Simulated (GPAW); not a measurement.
## CrPbO3: optical spectrum from first principles

Aim: the dielectric function of CrPbO3, and the optical constants that follow from it.

Main program and level: GPAW 26.7.0; DFT, LDA, plane-wave PAW (GPAW data sets), scalar-relativistic, RPA, optical limit.

## Step 1: Set-up

It takes space group Pm-3m (No. 221, cubic). The conventional cell has a = 3.917 Å, b = 3.917 Å, c = 3.917 Å, α = 90.00°, β = 90.00°, γ = 90.00°. Pb has 12 O at 2.77 Å nearest. Nearest to Cr lie 6 O at 1.96 Å. Nearest to O lie 2 Cr at 1.96 Å and 4 Pb at 2.77 Å. Farther neighbours and most contacts between anions are not listed.

Coordinates:

```cif
data_structure
_symmetry_space_group_name_H-M 'P 1'
_symmetry_Int_Tables_number 1
_cell_length_a 3.9171
_cell_length_b 3.9171
_cell_length_c 3.9171
_cell_angle_alpha 90.000
_cell_angle_beta 90.000
_cell_angle_gamma 90.000
_cell_volume 60.10
loop_
_atom_site_label
_atom_site_type_symbol
_atom_site_fract_x
_atom_site_fract_y
_atom_site_fract_z
_atom_site_occupancy
Pb1 Pb 0.50000 0.50000 0.50000 1
Cr2 Cr 0.00000 0.00000 0.00000 1
O3 O 0.50000 0.00000 0.00000 1
O4 O 0.00000 0.50000 0.00000 1
O5 O 0.00000 0.00000 0.50000 1
```

## Step 2: Ground state

First the ground state: is it a metal or has it a gap?

This step: DFT, LDA, plane-wave PAW (GPAW data sets), scalar-relativistic, ground state (GPAW 26.7.0).

Input file gs.py:

```python
from ase import Atoms
from ase.dft.bandgap import bandgap
from gpaw import GPAW, PW, FermiDirac

atoms = Atoms(['Pb', 'Cr', 'O', 'O', 'O'],
              cell=[[3.917057000000, 0.000000000000, 0.000000000000],
                    [0.000000000000, 3.917057000000, 0.000000000000],
                    [0.000000000000, 0.000000000000, 3.917057000000]],
              scaled_positions=[[0.500000000000, 0.500000000000, 0.500000000000],
                                [0.000000000000, 0.000000000000, 0.000000000000],
                                [0.500000000000, 0.000000000000, 0.000000000000],
                                [0.000000000000, 0.500000000000, 0.000000000000],
                                [0.000000000000, 0.000000000000, 0.500000000000]],
              pbc=[True, True, True])
atoms.set_initial_magnetic_moments([0.0, 3.0, 0.0, 0.0, 0.0])
atoms.calc = GPAW(mode=PW(400), xc='LDA', kpts={'size': (6, 6, 6), 'gamma': True},
                  occupations=FermiDirac(0.05), maxiter=150, txt='gs.txt')
print('energy (eV)', atoms.get_potential_energy())
print('Fermi level (eV)', atoms.calc.get_fermi_level())
print('valence electrons', atoms.calc.get_number_of_electrons())
print('gap (eV)', bandgap(atoms.calc, output=None)[0])
print('direct gap (eV)', bandgap(atoms.calc, direct=True, output=None)[0])
print('moments', atoms.get_magnetic_moments().round(3).tolist())
atoms.calc.write('gs.gpw')
```

Launch:

```sh
$ OMP_NUM_THREADS=1 python gs.py
```

Numbers of over 12 decimals in the logs are rounded to 6 here.

What it wrote:

```text
__  _  _
 | _ |_)|_||  |
 |__||  | ||/\| - 26.7.0

Versions:
  Python: 3.12.14
  ASE:    3.29.0
  Numpy:  2.5.5
  Scipy:  1.18.1
  Libxc:  7.0.0

Input parameters:
  mode=PW(ecut=400.0),
  kpts=MonkhorstPack(size=(6, 6, 6), gamma=True),
  maxiter=150,
  occupations=Occupations(name='fermi-dirac', width=0.05, fixmagmom=False),
  xc=XC(name='LDA')

Diagonalizing LCAO Hamiltonian
Converting LCAO to pw mode
   .---------.
  /|         |
 * |         |
 | |   Pb    |
 | |         |
 O .---------.
 |O         /
 Cr---O----*

Atoms  # Å, Bohr magnetons
|   | symbol |        x |        y |        z |    initial magnetic moments |
| 0 |     Pb | 1.958528 | 1.958528 | 1.958528 | ( 0.0000,  0.0000,  0.0000) |
| 1 |     Cr | 0.000000 | 0.000000 | 0.000000 | ( 0.0000,  0.0000,  3.0000) |
| 2 |      O | 1.958528 | 0.000000 | 0.000000 | ( 0.0000,  0.0000,  0.0000) |
| 3 |      O | 0.000000 | 1.958528 | 0.000000 | ( 0.0000,  0.0000,  0.0000) |
| 4 |      O | 0.000000 | 0.000000 | 1.958528 | ( 0.0000,  0.0000,  0.0000) |

Unit cell  # Å
| periodic |        x |        y |        z |  lengths |    angles |
|      yes | 3.917057 | 0.000000 | 0.000000 | 3.917057 | 90.000000 |
|      yes | 0.000000 | 3.917057 | 0.000000 | 3.917057 | 90.000000 |
|      yes | 0.000000 | 0.000000 | 3.917057 | 3.917057 | 90.000000 |

Number of symmetries: 48
Symmetry operations  # r_c * U_cc + t_c -> r_c
|    | kind |            matrix            |
|  0 |  E   |  1, 0, 0,  0, 1, 0,  0, 0, 1 |
|  1 |  σ   |  1, 0, 0,  0, 1, 0,  0, 0,-1 |
|  2 |  σ   |  1, 0, 0,  0, 0, 1,  0, 1, 0 |
|  3 |  C4  |  1, 0, 0,  0, 0, 1,  0,-1, 0 |
|  4 |  C4  |  1, 0, 0,  0, 0,-1,  0, 1, 0 |
|  5 |  σ   |  1, 0, 0,  0, 0,-1,  0,-1, 0 |
|  6 |  σ   |  1, 0, 0,  0,-1, 0,  0, 0, 1 |
|  7 |  C2  |  1, 0, 0,  0,-1, 0,  0, 0,-1 |
|  8 |  σ   |  0, 1, 0,  1, 0, 0,  0, 0, 1 |
|  9 |  C2  |  0, 1, 0,  1, 0, 0,  0, 0,-1 |
| 10 |  C3  |  0, 1, 0,  0, 0, 1,  1, 0, 0 |
| 11 |  S6  |  0, 1, 0,  0, 0, 1, -1, 0, 0 |
| 12 |  S6  |  0, 1, 0,  0, 0,-1,  1, 0, 0 |
| 13 |  C3  |  0, 1, 0,  0, 0,-1, -1, 0, 0 |
| 14 |  C4  |  0, 1, 0, -1, 0, 0,  0, 0, 1 |
| 15 |  S4  |  0, 1, 0, -1, 0, 0,  0, 0,-1 |
| 16 |  C3  |  0, 0, 1,  1, 0, 0,  0, 1, 0 |
| 17 |  S6  |  0, 0, 1,  1, 0, 0,  0,-1, 0 |
| 18 |  σ   |  0, 0, 1,  0, 1, 0,  1, 0, 0 |
| 19 |  C4  |  0, 0, 1,  0, 1, 0, -1, 0, 0 |
| 20 |  C2  |  0, 0, 1,  0,-1, 0,  1, 0, 0 |
| 21 |  S4  |  0, 0, 1,  0,-1, 0, -1, 0, 0 |
| 22 |  S6  |  0, 0, 1, -1, 0, 0,  0, 1, 0 |
| 23 |  C3  |  0, 0, 1, -1, 0, 0,  0,-1, 0 |
| 24 |  S6  |  0, 0,-1,  1, 0, 0,  0, 1, 0 |
| 25 |  C3  |  0, 0,-1,  1, 0, 0,  0,-1, 0 |
| 26 |  C4  |  0, 0,-1,  0, 1, 0,  1, 0, 0 |
| 27 |  σ   |  0, 0,-1,  0, 1, 0, -1, 0, 0 |
| 28 |  S4  |  0, 0,-1,  0,-1, 0,  1, 0, 0 |
| 29 |  C2  |  0, 0,-1,  0,-1, 0, -1, 0, 0 |
| 30 |  C3  |  0, 0,-1, -1, 0, 0,  0, 1, 0 |
| 31 |  S6  |  0, 0,-1, -1, 0, 0,  0,-1, 0 |
| 32 |  C4  |  0,-1, 0,  1, 0, 0,  0, 0, 1 |
| 33 |  S4  |  0,-1, 0,  1, 0, 0,  0, 0,-1 |
| 34 |  S6  |  0,-1, 0,  0, 0, 1,  1, 0, 0 |
| 35 |  C3  |  0,-1, 0,  0, 0, 1, -1, 0, 0 |
| 36 |  C3  |  0,-1, 0,  0, 0,-1,  1, 0, 0 |
| 37 |  S6  |  0,-1, 0,  0, 0,-1, -1, 0, 0 |
| 38 |  σ   |  0,-1, 0, -1, 0, 0,  0, 0, 1 |
| 39 |  C2  |  0,-1, 0, -1, 0, 0,  0, 0,-1 |
| 40 |  σ   | -1, 0, 0,  0, 1, 0,  0, 0, 1 |
| 41 |  C2  | -1, 0, 0,  0, 1, 0,  0, 0,-1 |
| 42 |  C2  | -1, 0, 0,  0, 0, 1,  0, 1, 0 |
| 43 |  S4  | -1, 0, 0,  0, 0, 1,  0,-1, 0 |
| 44 |  S4  | -1, 0, 0,  0, 0,-1,  0, 1, 0 |
| 45 |  C2  | -1, 0, 0,  0, 0,-1,  0,-1, 0 |
| 46 |  C2  | -1, 0, 0,  0,-1, 0,  0, 0, 1 |
| 47 |  i   | -1, 0, 0,  0,-1, 0,  0, 0,-1 |

BZ-sampling:
  Number of BZ points: 216
  Number of IBZ points: 20

  Monkhorst-Pack size: [6, 6, 6]
  Monkhorst-Pack shift: [0.083333, 0.083333, 0.083333]

K-points  # in reciprocal-cell coordinates
|     |                                coordinates |     weight |
|   0 | (  0.00000000,   0.00000000,   0.00000000) | 0.00462963 |
|   1 | (  0.16666667,   0.00000000,   0.00000000) | 0.02777778 |
|   2 | (  0.16666667,   0.16666667,   0.00000000) | 0.05555556 |
|   3 | (  0.16666667,   0.16666667,   0.16666667) | 0.03703704 |
|   4 | (  0.33333333,   0.00000000,   0.00000000) | 0.02777778 |
|   5 | (  0.33333333,   0.16666667,   0.00000000) | 0.11111111 |
|   6 | (  0.33333333,   0.16666667,   0.16666667) | 0.11111111 |
|   7 | (  0.33333333,   0.33333333,   0.00000000) | 0.05555556 |
|   8 | (  0.33333333,   0.33333333,   0.16666667) | 0.11111111 |
|   9 | (  0.33333333,   0.33333333,   0.33333333) | 0.03703704 |
| ... |                                            |            |
|  19 | (  0.50000000,   0.50000000,   0.50000000) | 0.00462963 |

Plane wave coefficients: 1108
Cutoff: 400.0 eV

Spin-components: 2 (collinear spins)
Bands:           29
Projectors:      27
Spin-degeneracy: 1
Datatype:        complex128

Parallelization:
  kpt:    1
  domain: 1
  band:   1

Density:
  Valence electrons: 38.0
  Components: 2
  Grid points: [20 20 20]
  Charge: 0.0  # |e|

Potential:
  Grid points: [20 20 20]

species:
  Pb:
    name:    Lead
    id:
    Z:       82.0
    valence: 14
    core:    68
    charge:  0.0  # [|e|]
    compensation charges:
      type: gauss
      rc: 0.38  # [Å]
      lmax: 2
    cutoffs:
      filter: 2.36  # [Å]
      core: 2.43  # [Å]
    projectors
    | kind |    occ | energy [eV] | rcut [Å] |
    |   6s |  2.000 |     -12.249 |    1.259 |
    |   6p |  2.000 |      -3.713 |    1.275 |
    |   5d | 10.000 |     -21.326 |    1.217 |
    |    s |        |      14.962 |    1.259 |
    |    p |        |      23.498 |    1.275 |
    |    d |        |       5.885 |    1.217 |

    Using partial waves for Pb as LCAO basis

  Cr:
    name:    Chromium
    id:
    Z:       24.0
    valence: 6
    core:    18
    charge:  0.0  # [|e|]
    compensation charges:
      type: gauss
      rc: 0.35  # [Å]
      lmax: 2
    cutoffs:
      filter: 2.14  # [Å]
      core: 3.04  # [Å]
    projectors
    | kind |    occ | energy [eV] | rcut [Å] |
    |   4s |  1.000 |      -4.191 |    1.164 |
    |   4p |  0.000 |      -1.079 |    1.217 |
    |   3d |  5.000 |      -3.128 |    1.111 |
    |    s |        |      23.021 |    1.164 |
    |    p |        |      26.132 |    1.217 |
    |    d |        |      24.083 |    1.111 |

    Using partial waves for Cr as LCAO basis

  O:
    name:    Oxygen
    id:
    Z:       8.0
    valence: 6
    core:    2
    charge:  0.0  # [|e|]
    compensation charges:
      type: gauss
      rc: 0.21  # [Å]
      lmax: 2
    cutoffs:
      filter: 1.17  # [Å]
      core: 0.83  # [Å]
    projectors
    | kind |    occ | energy [eV] | rcut [Å] |
    |   2s |  2.000 |     -23.752 |    0.688 |
    |   2p |  4.000 |      -9.195 |    0.598 |
    |    s |        |       3.459 |    0.688 |
    |    p |        |      18.016 |    0.598 |
    |    d |        |       0.000 |    0.619 |

    Using partial waves for O as LCAO basis

Reference energy: -601581.341197  # eV

eigensolver:
  PPCG
  Converge bands: occupied
  niter=2

density mixing:
  MSR1-Mixer
  Pratt-step length: 0.05
  Maximum mixing coefficient: 0.75
  Old densities: 10
  SVD Regularization: 0.005
  Good broyden scale: 1.0
  Trust region scale: 1.0
  Backstep threshold: 4.0
  History deletion threshold: 6.0
  Fourier metric: weight=20.0, sigma=0.015

occupation numbers:
  Fermi-Dirac:
    width: 0.0500  # eV

poisson solver:
  ecut: 3200.0  # eV

xc functional:
  name: None

convergence criteria:
- Maximum [total energy] change in last 3 cyles: 0.0005 eV / valence electron
- Maximum integral of absolute [dens]ity change: 0.0001 electrons / valence electron
- Maximum integral of absolute [eigenst]ate change: 4e-08 eV^2 / valence electron
maximum number of iterations: 150

SCF iterations
|iter     |      energy | eigst |  dens |  magmom |
|iter:   1||  -37.509122 | +0.08 |       |  +2.9854|
|iter:   2||  -36.501994 | -1.59 | -0.83 |  +2.9361|
|iter:   3||  -34.761284 | -1.10 | -0.90 |  +2.6481|
|iter:   4||  -34.608182 | -1.62 | -1.21 |  +2.3927|
|iter:   5||  -34.525984 | -2.45 | -1.38 |  +2.2478|
|iter:   6||  -34.519823 | -2.83 | -1.68 |  +2.0520|
|iter:   7||  -34.520632c| -3.71 | -2.32 |  +2.0174|
|iter:   8||  -34.521045c| -4.56 | -2.69 |  +1.9970|
|iter:   9||  -34.521077c| -4.99 | -3.40 |  +1.9967|
|iter:  10||  -34.521092c| -5.48 | -3.75 |  +1.9965|
|iter:  11||  -34.521094c| -5.93 | -4.25c|  +1.9968|
|iter:  12||  -34.521094c| -6.39 | -4.69c|  +1.9968|
|iter:  13||  -34.521094c| -7.12 | -5.13c|  +1.9968|
|iter:  14||  -34.521094c| -7.50c| -5.47c|  +1.9968|

Converged in 14 steps
SCF loop duration: 22.540 s (1.610 s/step)
Energy contributions relative to reference atoms: (reference = -601581.341197)

Energy contributions:
  Kinetic:         -27.334732
  Coulomb:          20.467375
  Zero:             -0.029157
  External:          0.000000
  Xc:              -27.610229
  Entropy:          -0.028701
  Spinorbit:         0.000000
  ----------------------------
  Free energy:     -34.535444
  Extrapolated:    -34.521094

dipole moment: (-32.017140, -32.017140, -32.017140)  # |e|*Ang

Total magnetic moment: (0.000000, 0.000000, 1.996776)

Local magnetic moments
|        x |        y |         z |
| 0.000000 | 0.000000 | -0.008177 |  # Pb   0
| 0.000000 | 0.000000 |  1.904328 |  # Cr   1
| 0.000000 | 0.000000 | -0.011963 |  # O    2
| 0.000000 | 0.000000 | -0.011963 |  # O    3
| 0.000000 | 0.000000 | -0.011963 |  # O    4

Fermi level: 7.265
Eigenvalues  # (at kpt = [0.000, 0.000, 0.000])
| band index |      eig [eV] | occ [0-1] |      eig [eV] | occ [0-1] |
|          0 |       -11.777 |     1.000 |       -11.747 |     1.000 |
|        ... |               |           |               |           |
|         12 |         5.149 |     1.000 |         5.173 |     1.000 |
|         13 |         5.149 |     1.000 |         5.173 |     1.000 |
|         14 |         5.149 |     1.000 |         5.173 |     1.000 |
|         15 |         5.410 |     1.000 |         5.400 |     1.000 |
|         16 |         5.410 |     1.000 |         5.400 |     1.000 |
|         17 |         5.410 |     1.000 |         5.400 |     1.000 |
|         18 |         5.555 |     1.000 |         7.462 |     0.019 |
|         19 |         5.555 |     1.000 |         7.462 |     0.019 |
|         20 |         5.555 |     1.000 |         7.462 |     0.019 |
|         21 |         7.283 |     0.412 |         8.696 |     0.000 |
|         22 |         7.283 |     0.412 |         8.696 |     0.000 |
|         23 |        11.049 |     0.000 |        11.718 |     0.000 |
|         24 |        14.197 |     0.000 |        14.210 |     0.000 |
|         25 |        14.197 |     0.000 |        14.210 |     0.000 |
|         26 |        14.197 |     0.000 |        14.210 |     0.000 |
|        ... |               |           |               |           |
|         28 |        16.546 |     0.000 |        16.585 |     0.000 |

No gap
No difference between direct/indirect transitions

--- standard output ---
energy (eV) -34.521094
Fermi level (eV) 7.264957
valence electrons 38.0
gap (eV) 0.0
direct gap (eV) 0.0
moments [-0.008, 1.904, -0.012, -0.012, -0.012]
```

The job ended after 25 s (1 thread of Arm Neoverse V2, shared host; peak memory 0.17 GiB).

Read-outs, printed or worked out from the files:

* energy: -34.52 eV
* Fermi energy: 7.265 eV
* electrons: 38
* site moments: -0.008, 1.904, -0.012, -0.012, -0.012 μB

There are states at the Fermi level within the smearing, so the occupations stay smeared and the carriers get a Drude term.

## Step 3: Bands for the response

At the fixed density, many empty bands are solved on the mesh of the response, since the spectrum sums over them.

This step: DFT, LDA, plane-wave PAW (GPAW data sets), scalar-relativistic, bands at fixed density (GPAW 26.7.0).

Input file nscf.py:

```python
from ase.dft.bandgap import bandgap
from gpaw import GPAW, FermiDirac

calc = GPAW('gs.gpw').fixed_density(kpts={'size': (8, 8, 8), 'gamma': True}, nbands=47, convergence={'bands': 41},
                                    occupations=FermiDirac(0.05), txt='nscf.txt')
print('gap (eV)', bandgap(calc, output=None)[0])
print('direct gap (eV)', bandgap(calc, direct=True, output=None)[0])
print('top band over the Fermi level (eV)', min(calc.get_eigenvalues(kpt=k)[40] for k in range(len(calc.get_ibz_k_points()))) - calc.get_fermi_level())
calc.write('full.gpw', mode='all')
```

Launch:

```sh
$ OMP_NUM_THREADS=1 python nscf.py
```

What it wrote:

```text
Diagonalizing LCAO Hamiltonian
Converting LCAO to pw mode
convergence criteria:
- Maximum integral of absolute [eigenst]ate change: 4e-08 eV^2 / valence electron
maximum number of iterations: 150

SCF iterations
|iter     |      energy | eigst |  dens |  magmom |
|iter:   1||             | +2.89 |       |  +1.9968|
|iter:   2||             | +1.83 |       |  +1.9968|
|iter:   3||             | +1.61 |       |  +1.9968|
|iter:   4||             | +1.15 |       |  +1.9968|
|iter:   5||             | +0.08 |       |  +1.9968|
|iter:   6||             | -1.12 |       |  +1.9968|
|iter:   7||             | -2.11 |       |  +1.9968|
|iter:   8||             | -3.06 |       |  +1.9968|
|iter:   9||             | -3.92 |       |  +1.9968|
|iter:  10||             | -4.78 |       |  +1.9968|
|iter:  11||             | -5.60 |       |  +1.9968|
|iter:  12||             | -6.40 |       |  +1.9968|
|iter:  13||             | -7.07 |       |  +1.9968|
|iter:  14||             | -7.61c|       |  +1.9968|
SCF steps: 14
  __  _  _
 | _ |_)|_||  |
 |__||  | ||/\| - 26.7.0

Versions:
  Python: 3.12.14
  ASE:    3.29.0
  Numpy:  2.5.5
  Scipy:  1.18.1
  Libxc:  7.0.0

Input parameters:
  mode=PW(ecut=400.0),
  convergence={'bands': 41},
  gpts=array([20, 20, 20]),
  kpts=MonkhorstPack(size=(8, 8, 8), gamma=True),
  maxiter=150,
  nbands=47,
  occupations=Occupations(name='fermi-dirac', width=0.05, fixmagmom=False),
  parallel={},
  xc=XC(name='LDA')

--- standard output ---
gap (eV) 0.0
direct gap (eV) 0.0
top band over the Fermi level (eV) 18.796505
```

Wall time 62 s (1 thread); peak memory 0.23 GiB.

[end of part 1 of 2]

[Machine, clock and banner lines and Python warnings are left out of the logs.]

[Logs are printed without paths, hosts, clocks, repeated set-up lines and the standing remarks that a program may print on its own settings, such as how far it seeks lower states.]

[Hosts, paths, dates, database ids (printed as entryN), source tags and the programs' standing remarks are cut or masked in the printed files.]
